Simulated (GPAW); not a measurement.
# Core-hole calculation of the As K edge in As on a P site in P

What would an atomic-resolution core-loss or X-ray measurement see at and around this defect? System: As on a P site in P.

Calculated with GPAW 26.7.0; X-ray absorption from dipole matrix elements to empty bands, plane-wave PAW PBE.

## 1. Starting point

The cell holds 16 atoms: 1 As and 15 P. Cell: a = 7.029 Å, b = 7.029 Å, c = 7.227 Å, α = 67.8°, β = 112.2°, γ = 102.9°. It derives from P. As on a P site, neutral, in a 16-site supercell of P.

## 2. Relaxation

The cell was built by hand, so its atoms are relaxed first: near-edge features follow bond lengths closely.

The input, relax.py:

```python
import numpy as np
from ase import Atoms
from ase.parallel import parprint, paropen
from gpaw import GPAW, PW, FermiDirac, Mixer, MixerDif, setup_paths
from ase.optimize import BFGS

atoms = Atoms('AsP15',
    cell=[[-1.6582, 5.242, -4.3793],
     [1.6582, -5.242, -4.3793],
     [-4.9746, -5.242, 0]],
    scaled_positions=[[0.741555, 0.839125, 0.69919],
     [0.241555, 0.339125, 0.69919],
     [0.991555, 0.589125, 0.19919],
     [0.491555, 0.089125, 0.19919],
     [0.714125, 0.366555, 0.55081],
     [0.214125, 0.866555, 0.55081],
     [0.964125, 0.116555, 0.05081],
     [0.464125, 0.616555, 0.05081],
     [0.508445, 0.910875, 0.80081],
     [0.008445, 0.410875, 0.80081],
     [0.758445, 0.660875, 0.30081],
     [0.258445, 0.160875, 0.30081],
     [0.535875, 0.383445, 0.94919],
     [0.035875, 0.883445, 0.94919],
     [0.785875, 0.133445, 0.44919],
     [0.285875, 0.633445, 0.44919]],
    pbc=True)
atoms.calc = GPAW(legacy_gpaw=True, mode=PW(400, force_complex_dtype=True), xc='PBE', setups={},
    kpts={'size': (3, 3, 3), 'gamma': True}, occupations=FermiDirac(0.08),
    charge=0, mixer=Mixer(0.1, 5, 50), maxiter=150,
    convergence={'density': 0.0001, 'eigenstates': 1e-6}, txt='relax.txt')
steps = []
opt = BFGS(atoms, logfile='-')
opt.attach(lambda: steps.append([atoms.get_potential_energy(), float(np.linalg.norm(atoms.get_forces(), axis=1).max())]))
done = opt.run(fmax=0.06, steps=35)
out = dict(done=bool(done), steps=steps, frac=atoms.get_scaled_positions().tolist())
import json
with paropen('out.json', 'w') as f:
    json.dump(out, f)
```

On the command line:

```console
> OMP_NUM_THREADS=1 mpirun -n 4 gpaw python relax.py
```

Numbers of over 12 decimals in the logs are rounded to 6 here.

Output:

```text
Input parameters:
  convergence: {density: 0.0001,
                eigenstates: 1e-06}
  kpts: {gamma: True,
         size: (3, 3, 3)}
  maxiter: 150
  mixer: {backend: pulay,
          beta: 0.1,
          method: separate,
          nmaxold: 5,
          weight: 50}
  mode: {ecut: 400.0,
         force_complex_dtype: True,
         name: pw}
  occupations: {fixmagmom: False,
                name: fermi-dirac,
[...]
Forces in eV/Ang:
[...]
14 P     0.02808   -0.01052   -0.02379
 15 P     0.02463   -0.02825    0.02867
Step     Time          Energy          fmax
BFGS:    0 22:37:37      -83.996002        2.325470
BFGS:    1 22:37:57      -84.152184        1.570820
BFGS:    2 22:38:21      -84.297627        0.306165
BFGS:    3 22:38:38      -84.305157        0.181810
[...]
BFGS:    8 22:40:02      -84.317183        0.067711
BFGS:    9 22:40:18      -84.318065        0.048590
[key lines of the parts left out:]
Converged after 8 iterations.
Dipole moment: (0.654954, -1.465730, 0.459792) |e|*Ang
Free energy:    -84.318065
Fermi level: 6.74223
```

Run time: 3.3 min. Hardware: 4 MPI ranks of Arm Neoverse V2, shared host; peak memory 0.29 GiB; 13 min of CPU time.

In 9 steps the energy fell by 321 meV (energies extrapolated to zero smearing) and the largest force to 0.049 eV/Å. Atom 1 (As; the text counts from 1, the script from 0) is among those that moved most, by 0.13 Å.

## 3. The field without a hole

The ground state comes first: it tells whether the system has a gap, which decides how the excited electron is treated.

The input, scf.py:

```python
import numpy as np
from ase import Atoms
from ase.parallel import parprint, paropen
from gpaw import GPAW, PW, FermiDirac, Mixer, MixerDif, setup_paths
from gpaw.test import gen
setup_paths.insert(0, '.')
gen('As', name='nch1s', xcname='PBE', corehole=(1, 0, 0), write_xml=True)
from gpaw.mpi import world
world.barrier()

atoms = Atoms('AsP15',
    cell=[[-1.6582, 5.242, -4.3793],
     [1.6582, -5.242, -4.3793],
     [-4.9746, -5.242, 0]],
    scaled_positions=[[0.7433592, 0.8239009, 0.6936398],
     [0.2405591, 0.3372602, 0.6988794],
     [0.9940795, 0.5892215, 0.2004362],
     [0.4918006, 0.0908322, 0.1977892],
     [0.7133168, 0.3665525, 0.5498373],
     [0.208358, 0.8668166, 0.5508002],
     [0.9641535, 0.1157486, 0.0519115],
     [0.4593127, 0.615025, 0.0535785],
     [0.5014049, 0.9112772, 0.8032799],
     [0.0080811, 0.4112764, 0.8012735],
     [0.7571955, 0.6635312, 0.2999288],
     [0.2583919, 0.1631123, 0.3032626],
     [0.5341176, 0.3848359, 0.9477638],
     [0.0495681, 0.8841562, 0.9572007],
     [0.7901114, 0.1433, 0.4387167],
     [0.286161, 0.6332097, 0.4517384]],
    pbc=True)
atoms.calc = calc = GPAW(legacy_gpaw=True, mode=PW(400, force_complex_dtype=True), xc='PBE', setups={0: 'nch1s'},
    kpts={'size': (2, 2, 2), 'gamma': True}, occupations=FermiDirac(0.05),
    charge=0, mixer=Mixer(0.1, 5, 50), maxiter=150,
    convergence={'density': 0.0001, 'eigenstates': 1e-6}, txt='scf.txt')
energy = atoms.get_potential_energy() + calc.get_reference_energy()
ef = calc.get_fermi_level()
out = dict(energy=energy, fermi=ef, forces=atoms.get_forces().tolist())
parprint(f'all-electron energy {energy:.4f} eV, Fermi level {ef:.4f} eV')
ev = np.array([[calc.get_eigenvalues(k, s) for k in range(len(calc.get_ibz_k_points()))] for s in range(calc.get_number_of_spins())])
out['homo'], out['lumo'], out['counts'] = ev[ev < ef].max(), ev[ev > ef].min(), sorted(set((ev < ef).sum((0, 2)).tolist()))
out['filled'] = (ev[:, 0] < ef).sum(1).tolist()
import json
with paropen('out.json', 'w') as f:
    json.dump(out, f)
```

On the command line:

```console
> OMP_NUM_THREADS=1 mpirun -n 4 gpaw python scf.py
```

Output:

```text
Input parameters:
  convergence: {density: 0.0001,
                eigenstates: 1e-06}
  kpts: {gamma: True,
         size: (2, 2, 2)}
  maxiter: 150
  mixer: {backend: pulay,
          beta: 0.1,
          method: separate,
          nmaxold: 5,
          weight: 50}
  mode: {ecut: 400.0,
         force_complex_dtype: True,
         name: pw}
  occupations: {fixmagmom: False,
                name: fermi-dirac,
                width: 0.05}
  setups: {0: nch1s}
  xc: PBE

Initialize ...

[... PAW data sets ...]

Reference energy: -201046.679291  # eV

Spin-paired calculation

[... convergence settings ...]
Symmetries present (total): 1
  [... symmetry matrices ...]

8 k-points: 2 x 2 x 2 Monkhorst-Pack grid + [1/4,1/4,1/4]
8 k-points in the irreducible part of the Brillouin zone
       k-points in crystal coordinates                weights
   0:     0.00000000    0.00000000    0.00000000          1/8
   1:     0.00000000    0.00000000    0.50000000          1/8
   2:     0.00000000    0.50000000    0.00000000          1/8
   3:     0.00000000    0.50000000    0.50000000          1/8
   4:     0.50000000    0.00000000    0.00000000          1/8
   5:     0.50000000    0.00000000    0.50000000          1/8
   6:     0.50000000    0.50000000    0.00000000          1/8
   7:     0.50000000    0.50000000    0.50000000          1/8

Wave functions: Plane wave expansion
  Cutoff energy: 400.000 eV
  Number of coefficients (min, max): 5512, 5554
  Pulay-stress correction: 0.000000 eV/Ang^3 (de/decut=0.000000)
  Using FFTW library
  Wavefunction extrapolation:
    Improved wavefunction reuse through dual PAW basis

Occupation numbers: Fermi-Dirac:
  width: 0.0500  # eV

Eigensolver
   Davidson(niter=2)

Densities:
  Coarse grid: 35*35*35 grid
  Fine grid: 70*70*70 grid
  Total Charge: 0.000000

Density mixing:
  Method: separate
  Backend: pulay
  Linear mixing parameter: 0.1
  old densities: 5
  Width of damping distribution: 1.1
  Damping of long wavelength oscillations: 50

[... Hamiltonian set-up ...]
Number of atoms: 16
Number of atomic orbitals: 64
Number of bands in calculation: 52
Number of valence electrons: 80
Bands to converge: occupied

... initialized

Initializing position-dependent things.

Density initialized from atomic densities
Creating initial wave functions:
  52 bands from LCAO basis set

                      P
                    P   P
                  P

             PP P        P

          P        P PP

                 P
           P   As
             P

Atomic positions and initial magnetic moments

Positions:
   0 As    -3.317026   -4.058259   -6.863502    ( 0.0000,  0.0000,  0.0000)
   1 P     -3.316296   -4.170433   -2.530444    ( 0.0000,  0.0000,  0.0000)
   2 P     -1.668425    1.071579   -6.933750    ( 0.0000,  0.0000,  0.0000)
   3 P     -1.648808    1.065065   -2.551524    ( 0.0000,  0.0000,  0.0000)
   4 P     -3.310225   -1.064509   -4.729072    ( 0.0000,  0.0000,  0.0000)
   5 P     -1.648155   -6.338935   -4.708512    ( 0.0000,  0.0000,  0.0000)
   6 P     -1.665064    4.175218   -4.729215    ( 0.0000,  0.0000,  0.0000)
[...]
13 P     -3.377777   -9.392557   -4.089059    ( 0.0000,  0.0000,  0.0000)
  14 P     -3.254983    1.090832   -4.087689    ( 0.0000,  0.0000,  0.0000)
  15 P     -1.671742   -4.187242   -4.026200    ( 0.0000,  0.0000,  0.0000)

Unit cell:
           periodic     x           y           z      points  spacing
  1. axis:    yes   -1.658200    5.242000   -4.379300    35     0.1851
  2. axis:    yes    1.658200   -5.242000   -4.379300    35     0.1851
  3. axis:    yes   -4.974600   -5.242000    0.000000    35     0.1807

  Lengths:   7.028973   7.028973   7.226701
  Angles:   67.755193 112.244807 102.923706

Effective grid spacing dv^(1/3) = 0.1922

iter:   1   -84.385851
iter:   2   -84.636022   -1.36  -1.01
iter:   3   -84.417798   -2.27  -1.06
iter:   4   -84.409807   -2.54  -1.32
iter:   5   -84.376282   -2.92  -1.85
iter:   6   -84.368277   -3.78  -2.17
iter:   7   -84.368285c  -4.57  -2.54
iter:   8   -84.367577c  -4.40  -2.75
iter:   9   -84.367412c  -5.47  -3.08
iter:  10   -84.367363c  -6.02c -3.28
iter:  11   -84.367350c  -6.27c -3.43
iter:  12   -84.367347c  -6.96c -3.59
iter:  13   -84.367345c  -7.35c -3.90
iter:  14   -84.367345c  -7.60c -4.02c

Converged after 14 iterations.

Dipole moment: (0.654601, -1.464820, 0.461881) |e|*Ang

Energy contributions relative to reference atoms: (reference = -201046.679291)

Kinetic:       +100.205254
Potential:      -95.274046
External:        +0.000000
XC:             -88.937870
Entropy (-ST):   -0.001848
Local:           -0.359758
SIC:             +0.000000
--------------------------
Free energy:    -84.368269
Extrapolated:   -84.367345

Showing only first 2 kpts
 Kpt  Band  Eigenvalues  Occupancy
  0    38      5.18058    2.00000
  0    39      5.32954    2.00000
  0    40      7.42779    0.00000
  0    41      7.48367    0.00000

  1    38      5.49452    2.00000
  1    39      5.52798    2.00000
  1    40      7.42197    0.00000
  1    41      7.45763    0.00000

Fermi level: 6.77591

Gap: 0.488 eV
Transition (v -> c):
  (s=0, k=7, n=39, [0.50, 0.50, 0.50]) -> (s=0, k=6, n=40, [0.50, 0.50, 0.00])
Direct/indirect transitions are different
Direct gap: 0.494 eV
Transition at: (s=0, k=7, n=39, [0.50, 0.50, 0.50])

Forces in eV/Ang:
  0 As   -0.01448    0.11656    0.06557
  1 P    -0.00875    0.08424   -0.02471
  2 P     0.02169    0.09579    0.00342
  3 P    -0.02460    0.09153   -0.00107
  4 P     0.00420   -0.08366    0.01257
  5 P    -0.03133   -0.08071   -0.01901
  6 P    -0.00470   -0.08643    0.01270
[...]
13 P    -0.04879    0.07829   -0.04145
 14 P     0.03446    0.08184   -0.04088
 15 P     0.02086    0.07153    0.01927
Scalar-relativistic atomic PBE calculation for As (Arsenic, Z=33)
Core hole in 1s state (1s occupation: 2.0)
600 radial gridpoints.
|------------------------------------------------|
|------------------------------------------------|
[... the atom generator's iteration count ...]

Energy contributions:
-------------------------
Kinetic:    +2302.762658
XC:           -83.595879
Potential:  -4479.359419
-------------------------
Total:      -2260.192640

state      eigenvalue         ekin         rmax
-----------------------------------------------
1s^2.0 :  -430.411635   551.249601        0.030
2s^2.0 :   -54.613586   106.674080        0.170
2p^6.0 :   -47.910665   103.785672        0.136
3s^2.0 :    -6.990179    24.693859        0.522
3p^6.0 :    -4.913004    22.195959        0.521
3d^10.0:    -1.493755    17.032069        0.477
4s^2.0 :    -0.532368     3.019714        1.617
4p^3.0 :    -0.190938     1.759224        1.985
-----------------------------------------------
(units: Bohr and Hartree)

Generating PAW setup
Kinetic energy of the core from tauc = 2318.288972328952
Cutoffs:
rc(s)=2.000
rc(p)=2.000
rc(d)=2.000
rc(vbar)=1.800
rc(comp)=2.000
rc(nct)=2.000

Kinetic energy of the core states: 2291.445558
Charge: 0.0
Core electrons: 28.0
Valence electrons: 5.0
Pseudo-core charge: 1.207321
Shape function alpha=2.500
Pseudo-electron charge 6.663542
state    eigenvalue         norm
--------------------------------
4s(2) :    -0.532368     1.194216
*s    :     0.467632
4p(3) :    -0.190938     1.022597
*p    :     0.809062
*d    :     0.000000
--------------------------------

Diagonalizing with gridspacing h=0.050

state   all-electron     PAW
-------------------------------
4s:      -0.532368    -0.532674
4p:      -0.190938    -0.191179
*d:                    0.035724
*f:                    0.070513
-------------------------------
all-electron energy -201131.0466 eV, Fermi level 6.7759 eV
```

Elapsed: 18 s, on 4 MPI ranks; peak memory 0.28 GiB; 73 s of CPU time.

The mesh shows a gap of 0.49 eV. The excited electron is kept all the same, which keeps the cell neutral.

## 4. Cell without a hole, the energy reference

The photon energy needs a difference of total energies, so the cell and mesh of the coming hole run are first run without a hole.

Edit scf.py of step 3 so:

```diff
@@ -32,3 +32,3 @@
 atoms.calc = calc = GPAW(legacy_gpaw=True, mode=PW(400, force_complex_dtype=True), xc='PBE', setups={0: 'nch1s'},
-    kpts={'size': (2, 2, 2), 'gamma': True}, occupations=FermiDirac(0.05),
+    kpts={'size': (2, 2, 2), 'gamma': True}, occupations=FermiDirac(0.02),
     charge=0, mixer=Mixer(0.1, 5, 50), maxiter=150,
```

Output:

```text
Input parameters:
  convergence: {density: 0.0001,
                eigenstates: 1e-06}
  kpts: {gamma: True,
         size: (2, 2, 2)}
  maxiter: 150
  mixer: {backend: pulay,
          beta: 0.1,
          method: separate,
          nmaxold: 5,
          weight: 50}
  mode: {ecut: 400.0,
         force_complex_dtype: True,
         name: pw}
  occupations: {fixmagmom: False,
                name: fermi-dirac,
[...]
4s(2) :    -0.532368     1.194216
*s    :     0.467632
4p(3) :    -0.190938     1.022597
*p    :     0.809062
*d    :     0.000000
--------------------------------

Diagonalizing with gridspacing h=0.050

state   all-electron     PAW
-------------------------------
4s:      -0.532368    -0.532674
4p:      -0.190938    -0.191179
*d:                    0.035724
*f:                    0.070513
-------------------------------
all-electron energy -201131.0472 eV, Fermi level 6.7926 eV
[key lines of the parts left out:]
Converged after 14 iterations.
Dipole moment: (0.654475, -1.464818, 0.461971) |e|*Ang
Free energy:    -84.367959
Fermi level: 6.79265
```

Run time: 19 s. Hardware: 4 MPI ranks; peak memory 0.28 GiB; 77 s of CPU time.

Reference energy: -201131.047 eV with the cores included.

(Part 1 of 3 ends here.)

[Banner, clock and machine lines of the logs are left out without a mark of their own.]

[Logs are printed without paths, hosts, clocks, repeated set-up lines and the standing remarks that a program may print on its own settings, such as how far it seeks lower states.]

[Hosts, paths, dates, database ids (printed as entryN), source tags and the programs' standing remarks are cut or masked in the printed files.]

[Lists of maxima count a maximum above −3 eV only where it reaches 4 % of the highest in the window and stands out from its surroundings by 2 % of it (1.5 % where it reaches 55 %); shoulders and weaker maxima are passed over, and of the rest the first, up to two pre-edge ones and the few strongest are named.]
